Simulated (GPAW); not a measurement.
# How CaF2 (Fluorite) absorbs and reflects light, part 2 of 2

Aim: the dielectric function of CaF2 (Fluorite), and the optical constants that follow from it.

GPAW 26.7.0; DFT, PBE, plane-wave PAW (GPAW data sets), scalar-relativistic, RPA, optical limit.

So far. Step 2 (Ground state): There is a gap, 7.31 eV on this mesh (points off the mesh can give less), so no carriers' term is needed.

### Step 4. Dielectric function, RPA

Local fields let the induced charge screen the field inside the cell, which as a rule lowers ε, most along directions where the density is uneven.

This step: DFT, PBE, plane-wave PAW (GPAW data sets), scalar-relativistic, RPA, optical limit (GPAW 26.7.0).

df.py reads:

```python
from gpaw.response.df import DielectricFunction

df = DielectricFunction('full.gpw', frequencies={'type': 'nonlinear', 'domega0': 0.03, 'omega2': 8},
                        ecut=50,
                        eta=0.15,
                        nbands=33,
                        txt='df.txt')
for direction in ['x', 'z']:
    df.get_dielectric_function(xc='RPA', direction=direction, filename=f'df_{direction}.csv')
```

On the command line:

```sh
OMP_NUM_THREADS=1 python df.py
```

Numbers of over 12 decimals in the logs are rounded to 6 here.

What it wrote:

```text
Using integrator: PointIntegrator
NonLinearFrequencyDescriptor(from 0.000 to 72.254 eV, 509 points)
Nonperiodic BCs:  [False False False]
Using integrator: PointIntegrator
NonLinearFrequencyDescriptor(from 0.000 to 72.254 eV, 509 points)
Nonperiodic BCs:  [False False False]

Calculating chi0 body with:
    Ground state adapter containing:
    Number of spins: 1
    Number of kpoints: 729
    Number of irreducible kpoints: 35
    Number of completely occupied states: 12
    Number of partially occupied states: 12

    Linear response parametrization:
    q_c: [0.0, 0.0, 0.0]
    Number of frequency points: 509
    Planewave cutoff: 50.0
    Number of bands: 33
    Number of planewaves: 27
    Broadening (eta): 0.15

Integrating chi0 body.

Symmetries of q_c:
    Direct symmetries (Uq -> q): 48
    Indirect symmetries (TUq -> q): 0
In total 48 allowed symmetries.

35 groups of equivalent kpoints. 95.198903% reduction.

Integral kind: spectral function

Calculating chi0 optical extensions with:
    Ground state adapter containing:
    Number of spins: 1
    Number of kpoints: 729
    Number of irreducible kpoints: 35
    Number of completely occupied states: 12
    Number of partially occupied states: 12

    Linear response parametrization:
    Number of frequency points: 509
    Planewave cutoff: 50.0
    Number of bands: 33
    Number of planewaves: 27
    Broadening (eta): 0.15
Integrating chi0 head and wings.

Symmetries of q_c:
    Direct symmetries (Uq -> q): 48
    Indirect symmetries (TUq -> q): 0
In total 48 allowed symmetries.

35 groups of equivalent kpoints. 95.198903% reduction.

Integral kind: spectral function wings
```

The job ended after 3.8 s (1 thread of AMD EPYC 9R14 (Zen 4), shared host; peak memory 0.22 GiB).

Numbers from this step:

```
electronic dielectric constant ε∞, mean over x, y and z (by symmetry where fewer were run) : 2.176
```

Some rows of df_x.csv (energy; Re and Im without local fields; Re and Im with them):

```text
0.000000, 2.279293, -0.000000, 2.175778, -0.000000
0.429336, 2.280715, 0.000996, 2.177112, 0.000934
0.878195, 2.285271, 0.002057, 2.181386, 0.001930
1.347938, 2.293505, 0.003216, 2.189111, 0.003017
1.840057, 2.306146, 0.004514, 2.200973, 0.004236
2.356191, 2.324190, 0.006011, 2.217913, 0.005645
2.898142, 2.349036, 0.007800, 2.241250, 0.007328
3.467895, 2.382712, 0.010021, 2.272902, 0.009423
4.067647, 2.428282, 0.012917, 2.315768, 0.012156
4.699832, 2.490632, 0.016920, 2.374482, 0.015943
5.367152, 2.578193, 0.022921, 2.457048, 0.021630
6.072622, 2.707321, 0.033093, 2.579040, 0.031303
6.819608, 2.917606, 0.055349, 2.778385, 0.052624
7.611886, 3.328227, 0.192451, 3.169602, 0.187007
8.453705, 3.763179, 0.589394, 3.563153, 0.570025
9.349861, 4.856552, 1.525447, 4.522170, 1.365134
10.305790, 2.538246, 4.102184, 2.617763, 3.937703
11.327680, 0.408816, 2.755603, 0.324396, 2.697250
12.422601, -0.370111, 1.699781, -0.398043, 1.720654
13.598673, 0.567664, 0.415238, 0.463035, 0.416341
```

Sum at mesh points, not converged in k; values under the direct gap are tails of Lorentzian lines. Table of Im ε, E ∥ x or z by photon energy; read off at these points:

photon energy (eV), Im ε, E ∥ x or z and a bar:
```
     0.00       0.00 
     0.50       0.00 
     1.00       0.00 
     1.50       0.00 
     2.00       0.00 
     2.50       0.01 
     3.00       0.01 
     3.50       0.01 
     4.00       0.01 
     4.50       0.01 
     5.00       0.02 
     5.50       0.02 
     6.00       0.03 
     6.50       0.04 
     7.00       0.06 
     7.50       0.15 #
     8.00       0.47 ###
     8.50       0.64 ####
     9.00       0.73 #####
     9.50       1.84 #############
    10.00       3.76 ##########################
    10.50       4.26 #############################
    10.66       4.35 ##############################
    11.00       3.33 #######################
    11.50       2.51 #################
    12.00       2.05 ##############
    12.50       1.48 ##########
    13.00       0.74 #####
    13.50       0.49 ###
```

The reflectivity at normal incidence, E ∥ x or z has structure finer than the step of the table below, so its rows give means over 0.5 eV, whole bins alone (the curve runs from 0 to 14.0 eV). Peaks (eV: height): 10.81: 24.1, 12.50: 26.2.

Sum at mesh points, not converged in k. The reflectivity at normal incidence, E ∥ x or z by photon energy; means over each step:

| photon energy (eV) | reflectivity at normal incidence, E ∥ x or z (%) |
| --- | --- |
| 0.5 | 3.69 |
| 1.0 | 3.72 |
| 1.5 | 3.76 |
| 2.0 | 3.81 |
| 2.5 | 3.89 |
| 3.0 | 3.99 |
| 3.5 | 4.11 |
| 4.0 | 4.26 |
| 4.5 | 4.45 |
| 5.0 | 4.68 |
| 5.5 | 4.97 |
| 6.0 | 5.35 |
| 6.5 | 5.85 |
| 7.0 | 6.56 |
| 7.5 | 7.67 |
| 8.0 | 8.50 |
| 8.5 | 9.69 |
| 9.0 | 11.1 |
| 9.5 | 15.4 |
| 10.0 | 19.6 |
| 10.5 | 21.6 |
| 11.0 | 22.6 |
| 11.5 | 19.6 |
| 12.0 | 18.4 |
| 12.5 | 24.4 |
| 13.0 | 15.7 |
| 13.5 | 5.83 |

The loss function −Im 1/ε at q → 0, E ∥ x or z has structure finer than the step of the table below, so its rows give means over 0.5 eV, whole bins alone (the curve runs from 0 to 14.0 eV). Peaks (eV: height): 13.17: 1.59.

Sum at mesh points, not converged in k; values under the direct gap are tails of Lorentzian lines. Loss function −Im 1/ε at q → 0, E ∥ x or z against energy loss; means over each step:

| energy loss (eV) | loss function −Im 1/ε at q → 0, E ∥ x or z |
| --- | --- |
| 0.5 | 2.3e-4 |
| 1.0 | 4.6e-4 |
| 1.5 | 7.0e-4 |
| 2.0 | 9.6e-4 |
| 2.5 | 0.00123 |
| 3.0 | 0.00152 |
| 3.5 | 0.00185 |
| 4.0 | 0.00222 |
| 4.5 | 0.00264 |
| 5.0 | 0.00315 |
| 5.5 | 0.00377 |
| 6.0 | 0.00458 |
| 6.5 | 0.00574 |
| 7.0 | 0.00791 |
| 7.5 | 0.0162 |
| 8.0 | 0.0386 |
| 8.5 | 0.0490 |
| 9.0 | 0.0511 |
| 9.5 | 0.0743 |
| 10.0 | 0.129 |
| 10.5 | 0.189 |
| 11.0 | 0.293 |
| 11.5 | 0.397 |
| 12.0 | 0.472 |
| 12.5 | 0.678 |
| 13.0 | 1.35 |
| 13.5 | 1.14 |

Sum at mesh points, not converged in k; values under the direct gap are tails of Lorentzian lines. Table of Im ε, E ∥ x or z by photon energy; read off at these points:

| photon energy (eV) | without local fields | with local fields |
| --- | --- | --- |
| 0.00 | 0 | 0 |
| 0.50 | 0.00116 | 0.00109 |
| 1.00 | 0.00235 | 0.00221 |
| 1.50 | 0.00361 | 0.00338 |
| 2.00 | 0.00496 | 0.00466 |
| 2.50 | 0.00646 | 0.00607 |
| 3.00 | 0.00817 | 0.00767 |
| 3.50 | 0.0102 | 0.00955 |
| 4.00 | 0.0126 | 0.0118 |
| 4.50 | 0.0155 | 0.0146 |
| 5.00 | 0.0193 | 0.0182 |
| 5.50 | 0.0244 | 0.0231 |
| 6.00 | 0.0318 | 0.0300 |
| 6.50 | 0.0433 | 0.0410 |
| 7.00 | 0.0658 | 0.0627 |
| 7.50 | 0.160 | 0.155 |
| 8.00 | 0.482 | 0.474 |
| 8.50 | 0.664 | 0.643 |
| 9.00 | 0.773 | 0.731 |
| 9.50 | 2.08 | 1.84 |
| 10.00 | 4.12 | 3.76 |
| 10.10 | 4.51 | 4.22 |
| 10.50 | 4.36 | 4.26 |
| 10.66 | 4.39 | 4.35 |
| 11.00 | 3.31 | 3.33 |
| 11.50 | 2.58 | 2.51 |
| 12.00 | 2.14 | 2.05 |
| 12.50 | 1.45 | 1.48 |
| 13.00 | 0.739 | 0.744 |
| 13.50 | 0.485 | 0.488 |

At chosen wavelengths:

| wavelength (nm) | n | k | R (%) | 1/α |
| --- | --- | --- | --- | --- |
| 1550 | 1.48 | 0.001 | 3.7 | 208 µm |
| 1064 | 1.48 | 0.001 | 3.7 | 97 µm |
| 633 | 1.48 | 0.002 | 3.8 | 33 µm |
| 532 | 1.49 | 0.002 | 3.9 | 23 µm |
| 405 | 1.50 | 0.003 | 4.0 | 12 µm |
| 308 | 1.52 | 0.004 | 4.3 | 6.2 µm |
| 248 | 1.55 | 0.006 | 4.7 | 3.4 µm |

Below the direct gap, k and the depth come from the tails of the Lorentzian lines, not from transitions.

### Step 5. Outcome

| Item | Value |
| --- | --- |
| electronic dielectric constant ε∞, mean over x, y and z (by symmetry where fewer were run) (RPA) | 2.18 |

What this shows: At this level (PBE, RPA) CaF2 has ε∞ = 2.18 and n = 1.48 at 1550 nm. On the mesh the gap is 7.30 eV and the least direct gap 7.53 eV, so on this mesh the band edges lie at different points. Local fields change the static value along x from 2.28 to 2.18 (-5 %). Excitons and phonon-assisted transitions are missing; PBE gaps are as a rule too small, which pulls the onset down and ε∞ up. In this version of GPAW the matrix elements of the optical limit are incomplete, which can lower ε − 1 by up to a tenth where first-row anions or d states rule, and shift it by more in d metals. The sum runs over mesh points 0.22 Å⁻¹ apart with no interpolation, so peaks are partly noise of the mesh and static values carry its error.

[Machine, clock and banner lines and Python warnings are left out of the logs.]

[Logs are printed without paths, hosts, clocks, repeated set-up lines and the standing remarks that a program may print on its own settings, such as how far it seeks lower states.]

[Hosts, paths, dates, database ids (printed as entryN), source tags and the programs' standing remarks are cut or masked in the printed files.]
